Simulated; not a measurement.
# Collinear magnetic orders of YV6Sn6

Wanted: the moments of YV6Sn6 and the energy of each order that was tried.

Method: PBE; plane-wave spin-polarised DFT, collinear, default PAW files, self-consistent single point.

### 1. Set-up

It takes space group P6/mmm (No. 191, hexagonal). The conventional cell has a = 5.479 Å, b = 5.479 Å, c = 9.229 Å, α = 90.00°, β = 90.00°, γ = 120.00°. Y has 8 Sn at 3.04 to 3.16 Å nearest. Nearest to V lie 4 V at 2.74 Å and 6 Sn at 2.79 to 2.84 Å. Nearest to Sn lie 6 V at 2.84 Å and 1 Y at 3.04 Å and 1 Sn at 3.14 Å. Nearest to Sn lie 6 V at 2.81 Å. Nearest to Sn lie 6 V at 2.79 Å and 3 Sn at 3.16 Å and 3 Y at 3.16 Å. Farther neighbours are not listed.

### 2. Start 1: ferro ++++++

The first start has every moment pointing the same way.

Input file input.yaml:

```yaml
crystal:
  lattice:
    - [5.4788332654, 0.0, 0.0]
    - [-2.7394166327, 4.7448087909, 0.0]
    - [0.0, 0.0, 9.22869354]
  atoms:
    - { symbol: "Y", position: [0.0, 0.0, 0.0] }
    - { symbol: V, position: [0.5, 0.0, 0.75138818], spin: 1.5 }
    - { symbol: V, position: [0.0, 0.5, 0.75138818], spin: 1.5 }
    - { symbol: V, position: [0.5, 0.5, 0.75138818], spin: 1.5 }
    - { symbol: V, position: [0.5, 0.0, 0.24861182], spin: 1.5 }
    - { symbol: V, position: [0.0, 0.5, 0.24861182], spin: 1.5 }
    - { symbol: V, position: [0.5, 0.5, 0.24861182], spin: 1.5 }
    - { symbol: Sn, position: [0.0, 0.0, 0.67028839] }
    - { symbol: Sn, position: [0.0, 0.0, 0.32971161] }
    - { symbol: Sn, position: [0.33333333, 0.66666667, 0.5] }
    - { symbol: Sn, position: [0.66666667, 0.33333333, 0.5] }
    - { symbol: Sn, position: [0.33333333, 0.66666667, 0.0] }
    - { symbol: Sn, position: [0.66666667, 0.33333333, 0.0] }
magnetization:
  spin_polarized: true
kpoints:
  mp_grid: { grid: [10, 10, 6] }
hamiltonian:
  xc: pbe
scf:
  occupations: { method: fermi_dirac, width: 0.15 }
  lower_state_search: "off"
checkpoint:
  write: ground.run
  compress: false
  write_wavefunctions: false
  write_every: 100000
```

On the command line:

```sh
dft run input.yaml --threads 4 --pin off --max-ram 15360MiB --backend cpu --events-out ev --progress --plain --runs-dir out
```

Numbers of over 12 decimals in the logs are rounded to 6 here.

Log:

```text
band count auto-derived: 112 (N_el = 173.0; filled up to band 87; 110 by the electrons, moments and atoms)
Engine: dft, aarch64-unknown-linux-gnu
Pseudopotentials: kind: paw
Pseudopotential: Y, paw, valence charge 11, recommended cutoff 420 eV (normal), Y.paw
Pseudopotential: V, paw, valence charge 13, recommended cutoff 420 eV (normal), V.paw
Pseudopotential: Sn, paw, valence charge 14, recommended cutoff 420 eV (normal), Sn.paw
Functional definition: PBE
  parameter kappa = 0.804
  parameter beta = 0.066725
  exchange = pbe_x(kappa = kappa, mu = beta*pi^2/3)
  correlation = pbe_c(beta = beta)
Crystal: 13 atoms, lattice volume = 239.909 Å³
Basis set: ecut = 420 eV, 4621 PW (Γ)
Bands: 112, of which v1, the nominal top of the filled ones, is band 87 counted from 1 (86 counted from 0)
Symmetry: 24 space group operations
Space group: P6/mmm (ITA 191), of the structure as read, at distance tolerance 6.2e-5 Å
Magnetic group: BNS 191.233 (UNI 1463), of the structure as read, at distance tolerance 6.2e-5 Å
k-points: 56 of 600
Non-local potential: Y, projectors of the file, l = 0: 3, l = 1: 2, l = 2: 2, l = 3: 1
Non-local potential: V, projectors of the file, l = 0: 3, l = 1: 2, l = 2: 3, l = 3: 1
Non-local potential: Sn, projectors of the file, l = 0: 2, l = 1: 2, l = 2: 2, l = 3: 2
PAW form: soft (Blöchl's): semilocal exchange-correlation on the pseudo side does not see the compensation charge
PAW one-centre angular grid: Y, 590 points (default); XC on 64 Gauss nodes
PAW one-centre angular grid: V, 590 points (default); XC on 64 Gauss nodes
PAW one-centre angular grid: Sn, 590 points (default); XC on 64 Gauss nodes
Initial density: superposition of atomic densities (chi_scale 0.1, normalization cell, long waves kept (reshape's long-wave potential 0.15 eV rms))
Starting moments: Σ|m| = 9 μB on 6 of 13 sites
Initial wavefunctions: pseudopotential atomic-orbital guess
Functional: x = pbe(κ = 0.804, μ = 0.219515), c = pbe(β = 0.066725)
SCF iter   1: F=—  HF=-57474.616771 eV  |F-HF|=—  |Δ(HF+E_count)|=         —  Δρ=5.00e-2 (↑5.00e-2 ↓4.58e-2)  dr2=2.48e1  dr2_m=3.86e0  M=3.662 μB ∫|m|=4.656 μB  β_m=0.30  ethr=3.10e-3  ⟨swp⟩=6.0  Hψ=47800  notcnv=0
preconditioner: auto → Kerker (q_TF=auto, 2.584 Å⁻¹)  [metal: Δε(μ)=0.002 eV  Ē_g=14.107 eV  σ=0.150 eV  W_gap=0.00  n_scr=66 (ndim 8)  ℏωp=26.6 eV  f_vac=0.000  D(μ)=10.78/eV (n_scr^D=98)]
spin=Collinear: Kerker preconditioning applied to the charge; magnetization (m = ρ↑ − ρ↓) channel mixes plain (no charge-response kernel on spin).
SCF iter   2: F=—  HF=-57473.378419 eV  |F-HF|=—  |Δ(HF+E_count)|=    1.24e0  Δρ=4.08e-2 (↑4.08e-2 ↓3.66e-2)  dr2=1.57e1  dr2_m=2.56e0  M=3.046 μB ∫|m|=4.036 μB  β_m=0.30  ethr=3.10e-3  ⟨swp⟩=2.0  Hψ=16194  notcnv=0  defer=6
SCF iter   3: F=—  HF=-57471.188403 eV  |F-HF|=—  |Δ(HF+E_count)|=    2.19e0  Δρ=2.71e-2 (↑2.45e-2 ↓2.71e-2)  dr2=5.05e-1  dr2_m=1.39e0  M=2.913 μB ∫|m|=3.865 μB  β_m=0.30  ethr=3.10e-3  ⟨swp⟩=3.8  Hψ=29701  notcnv=0  defer=5
SCF iter   4: F=—  HF=-57471.184283 eV  |F-HF|=—  |Δ(HF+E_count)|=   4.12e-3  Δρ=2.23e-2 (↑2.23e-2 ↓2.11e-2)  dr2=2.51e-1  dr2_m=1.01e0  M=2.445 μB ∫|m|=3.353 μB  β_m=0.30  ethr=2.92e-4  ⟨swp⟩=2.2  Hψ=19199  notcnv=0
SCF iter   5: F=—  HF=-57471.240174 eV  |F-HF|=—  |Δ(HF+E_count)|=   5.59e-2  Δρ=1.87e-2 (↑1.87e-2 ↓1.75e-2)  dr2=7.52e-2  dr2_m=7.13e-1  M=2.080 μB ∫|m|=2.933 μB  β_m=0.30  ethr=1.45e-4  ⟨swp⟩=2.0  Hψ=19369  notcnv=0
SCF iter   6: F=—  HF=-57471.329216 eV  |F-HF|=—  |Δ(HF+E_count)|=   8.90e-2  Δρ=1.51e-2 (↑1.51e-2 ↓1.51e-2)  dr2=1.39e-2  dr2_m=4.96e-1  M=1.797 μB ∫|m|=2.587 μB  β_m=0.30  ethr=4.35e-5  ⟨swp⟩=1.9  Hψ=13859  notcnv=0
SCF iter   7: F=—  HF=-57471.387834 eV  |F-HF|=—  |Δ(HF+E_count)|=   5.86e-2  Δρ=1.28e-2 (↑1.25e-2 ↓1.28e-2)  dr2=1.29e-3  dr2_m=3.52e-1  M=1.552 μB ∫|m|=2.274 μB  β_m=0.30  ethr=8.01e-6  ⟨swp⟩=2.0  Hψ=21234  notcnv=0
SCF iter   8: F=—  HF=-57471.435178 eV  |F-HF|=—  |Δ(HF+E_count)|=   4.73e-2  Δρ=1.07e-2 (↑1.07e-2 ↓1.07e-2)  dr2=7.24e-4  dr2_m=2.53e-1  M=1.342 μB ∫|m|=1.997 μB  β_m=0.30  ethr=7.44e-7  ⟨swp⟩=2.0  Hψ=22824  notcnv=0
SCF iter   9: F=—  HF=-57471.469789 eV  |F-HF|=—  |Δ(HF+E_count)|=   3.46e-2  Δρ=9.24e-3 (↑8.88e-3 ↓9.24e-3)  dr2=5.91e-4  dr2_m=1.81e-1  M=1.170 μB ∫|m|=1.761 μB  β_m=0.30  ethr=4.19e-7  ⟨swp⟩=2.1  Hψ=23306  notcnv=0
Mixer restart at iter 9: flushing history
spin-set hold released at iteration 9 (site moments contracting): the magnetisation degrees of freedom join the quasi-Newton model from the next iteration; the mixer history was flushed
[...]
SCF iter  11: F=—  HF=-57471.556336 eV  |F-HF|=—  |Δ(HF+E_count)|=   6.12e-2  Δρ=4.18e-3 (↑2.70e-3 ↓4.18e-3)  dr2=7.54e-3  dr2_m=2.59e-2  M=0.503 μB ∫|m|=0.799 μB  β_m=0.51  ethr=9.47e-8  ⟨swp⟩=3.4  Hψ=27721  notcnv=0
SCF iter  12: F=—  HF=-57471.573128 eV  |F-HF|=—  |Δ(HF+E_count)|=   1.68e-2  Δρ=5.87e-4 (↑5.17e-4 ↓5.87e-4)  dr2=1.04e-4  dr2_m=6.58e-4  M=0.109 μB ∫|m|=0.215 μB  β_m=0.75  ethr=9.47e-8  ⟨swp⟩=3.1  Hψ=27581  notcnv=0
SCF iter  13: F=—  HF=-57471.574733 eV  |F-HF|=—  |Δ(HF+E_count)|=   1.61e-3  Δρ=3.77e-4 (↑3.13e-4 ↓3.77e-4)  dr2=4.60e-5  dr2_m=2.58e-4  M=0.072 μB ∫|m|=0.131 μB  β_m=0.88  ethr=5.99e-8  ⟨swp⟩=2.0  Hψ=23535  notcnv=0
SCF iter  14: F=—  HF=-57471.575641 eV  |F-HF|=—  |Δ(HF+E_count)|=   9.08e-4  Δρ=4.31e-5 (↑2.89e-5 ↓4.31e-5)  dr2=1.49e-6  dr2_m=2.46e-6  M=0.003 μB ∫|m|=0.007 μB  β_m=0.94  ethr=2.66e-8  ⟨swp⟩=3.2  Hψ=26324  notcnv=0
SCF iter  15: F=—  HF=-57471.575647 eV  |F-HF|=—  |Δ(HF+E_count)|=   6.55e-6  Δρ=1.49e-5 (↑1.49e-5 ↓1.44e-5)  dr2=1.28e-6  dr2_m=1.89e-7  M=-0.000 μB ∫|m|=0.001 μB  β_m=0.93  ethr=8.60e-10  ⟨swp⟩=2.1  Hψ=23442  notcnv=0
iter 16 did not close the SCF: its close was put off for a magnetic moment that had not settled (scf_convergence_deferred on its scf_iter line)
SCF iter  16: F=-57471.575648 eV  HF=-57471.575648 eV  |F-HF|=7.15e-8  |Δ(HF+E_count)|=   1.84e-7  Δρ=5.05e-6 (↑3.02e-6 ↓5.05e-6)  dr2=9.46e-8  dr2_m=2.22e-8  M=-0.000 μB ∫|m|=0.001 μB  β_m=0.97  ethr=5.78e-11  ⟨swp⟩=1.5  Hψ=31525  notcnv=0
iter 17 did not close the SCF: its close was put off for a magnetic moment that had not settled (scf_convergence_deferred on its scf_iter line)
SCF iter  17: F=-57471.575648 eV  HF=-57471.575648 eV  |F-HF|=1.89e-8  |Δ(HF+E_count)|=   3.50e-8  Δρ=1.62e-6 (↑1.62e-6 ↓1.30e-6)  dr2=2.17e-8  dr2_m=9.52e-10  M=-0.000 μB ∫|m|=0.000 μB  β_m=0.98  ethr=5.47e-11  ⟨swp⟩=1.0  Hψ=35272  notcnv=0
SCF iter  18: F=-57471.575648 eV  HF=-57471.575648 eV  |F-HF|=0.00e0  |Δ(HF+E_count)|=  3.64e-10  Δρ=2.04e-7 (↑2.04e-7 ↓1.96e-7)  dr2=1.24e-10  dr2_m=7.31e-11  M=-0.000 μB ∫|m|=0.000 μB  ethr=1.25e-11  ⟨swp⟩=1.0  Hψ=27618  notcnv=0
WARN: the starting moments were not kept: the SCF closed with an absolute magnetisation of 4.1e-5 μB, where they sum to 9 μB in size (6 sites). That is at most 0.1 of that sum. Measured as dr2_m measures the in/out step, that magnetisation stands 7.7e-11 eV from none, at or under the dr2_threshold of 1.0e-7 eV: it is no larger than a step whose dr2_m would equal this threshold. The system may hold no moment; this SCF [...]
SCF 1 converged in 18 iterations: F = -57471.575648 eV  dr2 = 1.24e-10
  greatest PAW one-centre occupation: 0.999 electrons in one spin orbital (limit 2), on the V atom at site 6 (counted from 0), in its partial waves of l = 0
SCF converged after 18 iterations
Magnetization: -0.0000 μB (86.5000 up, 86.5000 down)
Absolute magnetization: 0.0000 μB (∫|ρ↑−ρ↓|, with the PAW one-centre terms)
Spin contamination: 0.0000 ħ² per cell (⟨S²⟩ above its minimum at these occupations)
Per-site moments (μB) at R_I (Å): [(3.0816777261471114e-6, 1.255158), (-3.08791557800812e-6, 1.130009), (-3.087915578015676e-6, 1.130009), (-3.08791557794832e-6, 1.130009), (-3.0879155780112084e-6, 1.130009), (-3.0879155780087648e-6, 1.130009), (-3.087915577950989e-6, 1.130009), (-1.5649893571948774e-7, 1.171425), (-1.5649893566354915e-7, 1.171425), (-5.593429581281249e-8, 1.158222), (-5.5934295812812255e-8, 1.158222), (3.7545963717358094e-7, 1.149504), (3.7545963717358004e-7, 1.149504)]
Free energy (F): -57471.575648 eV
Harris-Foulkes:  -57471.575648 eV  (|F-HF|=0.00e0)
Internal energy: -57470.929269 eV  (E = F + TS)
E sigma→0 (E₀):  -57471.252458 eV
Entropy (-TS):   -0.646379 eV (-49.721 meV/atom)
Fermi energy:    14.597601 eV
--- Per-component energies (eV) ---
  E_band       = -1267.590188
  E_kinetic    = 3457.220797
  E_local      = -11023.979733  (includes V_loc(G=0)·N_el)
  E_nonlocal   = -409.990075
  E_hartree    = 5941.137450
  E_xc         = -3253.828474
  E_vxc        = -1772.916991  (∫ρ·V_xc dr)
  E_paw        = -34337.857302  (= ΣΔE_a)
  E_vpaw       = -3400.201023  (= ΣTr[D̂ρ^β])
  E_aug_tail   = 0.001646  (compensation charges beyond the density's cutoff)
  E_ewald      = -17843.633578
  E_smearing   = -0.646379  (= −TS)
  E_closure    = 0.000000  (closes the sum)
  Σ components = -57471.575648   (vs F -57471.575648, Δ=0.00e0)
```

Wall time 68 s (4 threads of Arm Neoverse V2, shared host); peak memory 2.2 GiB.

The site moment vanishes on all atoms.

The run ends non-magnetic by the rule used here (no moment over 0.15 μB; the largest is 0.000).

### 3. Run 2 (antiferro ++−−−+)

Now an order with opposed moments, at the same cutoff and smearing.

Changes to input.yaml since step 2:

```diff
@@ -9,5 +9,5 @@
     - { symbol: V, position: [0.0, 0.5, 0.75138818], spin: 1.5 }
-    - { symbol: V, position: [0.5, 0.5, 0.75138818], spin: 1.5 }
-    - { symbol: V, position: [0.5, 0.0, 0.24861182], spin: 1.5 }
-    - { symbol: V, position: [0.0, 0.5, 0.24861182], spin: 1.5 }
+    - { symbol: V, position: [0.5, 0.5, 0.75138818], spin: -1.5 }
+    - { symbol: V, position: [0.5, 0.0, 0.24861182], spin: -1.5 }
+    - { symbol: V, position: [0.0, 0.5, 0.24861182], spin: -1.5 }
     - { symbol: V, position: [0.5, 0.5, 0.24861182], spin: 1.5 }
```

Log:

```text
[...]
Crystal: 13 atoms, lattice volume = 239.909 Å³
Basis set: ecut = 420 eV, 4621 PW (Γ)
Bands: 112, of which v1, the nominal top of the filled ones, is band 87 counted from 1 (86 counted from 0)
Symmetry: 4 space group operations
[...]
k-points: 124 of 600 (time reversal used)
[...]
Starting moments: Σ|m| = 9 μB on 6 of 13 sites
Starting magnetic order: antiferromagnet; an inversion exchanges its spin sublattices: spin-degenerate at every k-point
[...]
SCF iter   1: F=—  HF=-57475.167858 eV  |F-HF|=—  |Δ(HF+E_count)|=         —  Δρ=3.96e-2 (↑3.96e-2 ↓3.96e-2)  dr2=2.45e1  dr2_m=2.26e0  M=-0.000 μB ∫|m|=5.939 μB  β_m=0.30  ethr=3.10e-3  ⟨swp⟩=6.0  Hψ=105828  notcnv=0
[...]
SCF iter  28: F=-57471.575648 eV  HF=-57471.575648 eV  |F-HF|=1.20e-9  |Δ(HF+E_count)|=  5.75e-10  Δρ=3.85e-7 (↑3.85e-7 ↓3.82e-7)  dr2=1.46e-9  dr2_m=1.48e-10  M=0.000 μB ∫|m|=0.000 μB  ethr=1.36e-11  ⟨swp⟩=1.0  Hψ=56685  notcnv=0
[...]
SCF 1 converged in 28 iterations: F = -57471.575648 eV  dr2 = 1.46e-9
[...]
SCF converged after 28 iterations
Magnetization: 0.0000 μB (86.5000 up, 86.5000 down)
Absolute magnetization: 0.0004 μB (∫|ρ↑−ρ↓|, with the PAW one-centre terms)
[...]
Per-site moments (μB) at R_I (Å): [(-4.2748840234456977e-7, 1.255158), (-3.317487741942996e-5, 1.130009), (-3.317487741926257e-5, 1.130009), (6.896844519938813e-5, 1.130009), (-4.003651452072951e-5, 1.130009), (-4.003651452053486e-5, 1.130009), (8.749845951730282e-5, 1.130009), (-8.626489850840094e-8, 1.171425), (-1.255495468582077e-7, 1.171425), (-1.9467143152856805e-7, 1.158222), (-1.9467143152856527e-7, 1.158222), (-1.9727321657601558e-7, 1.149504), (-1.9727321657600873e-7, 1.149504)]
Free energy (F): -57471.575648 eV
[...]
Internal energy: -57470.929269 eV  (E = F + TS)
E sigma→0 (E₀):  -57471.252458 eV
Entropy (-TS):   -0.646379 eV (-49.721 meV/atom)
Fermi energy:    14.597602 eV
[...]
```

Wall time 7.2 min (4 threads); peak memory 4.1 GiB.

Site moment by atom:

| atom | site moment (μB) |
| --- | --- |
| Y1 | 0.0000 |
| V2 | 0.0000 |
| V3 | 0.0000 |
| V4 | 0.0001 |
| V5 | 0.0000 |
| V6 | 0.0000 |
| V7 | 0.0001 |
| Sn8 | 0.0000 |
| Sn9 | 0.0000 |
| Sn10 | 0.0000 |
| Sn11 | 0.0000 |
| Sn12 | 0.0000 |
| Sn13 | 0.0000 |

The run ends non-magnetic by the rule used here (no moment over 0.15 μB; the largest is 0.000).

### 4. What came out

```json
{"lowest state found": "non-magnetic", "starts that kept a moment": "0 of 2"}
```

None of the 2 starts keeps a moment, so these runs find no magnetism at this level; orders in larger cells may still exist. The runs' energies spread over under 0.001 meV an atom.

What this leaves open: Only free energies at a smearing of 0.15 eV are compared; with states at the Fermi level the differences shift at zero width. Only 1 distinct collinear end states were compared; further patterns, canted and longer-period orders are not in the ranking. The cell is a computed entry of a database, at its computed volume; whether it is the phase that this substance takes at low temperature was not checked, so the results belong to this structure alone. The program's own search for lower states was off in the run that this rests on.

[Logs and program files are shortened in this print: banners, set-up blocks, solver, clock and traceback lines can be left out without a mark of their own.]

[Logs are printed without paths, hosts, clocks, repeated set-up lines and the standing remarks that a program may print on its own settings, such as how far it seeks lower states.]

[Hosts, paths, dates, database ids (printed as entryN), source tags and the programs' standing remarks are cut or masked in the printed files.]

[Where a cell is said to come from a database of computed structures, the database is the Materials Project.]
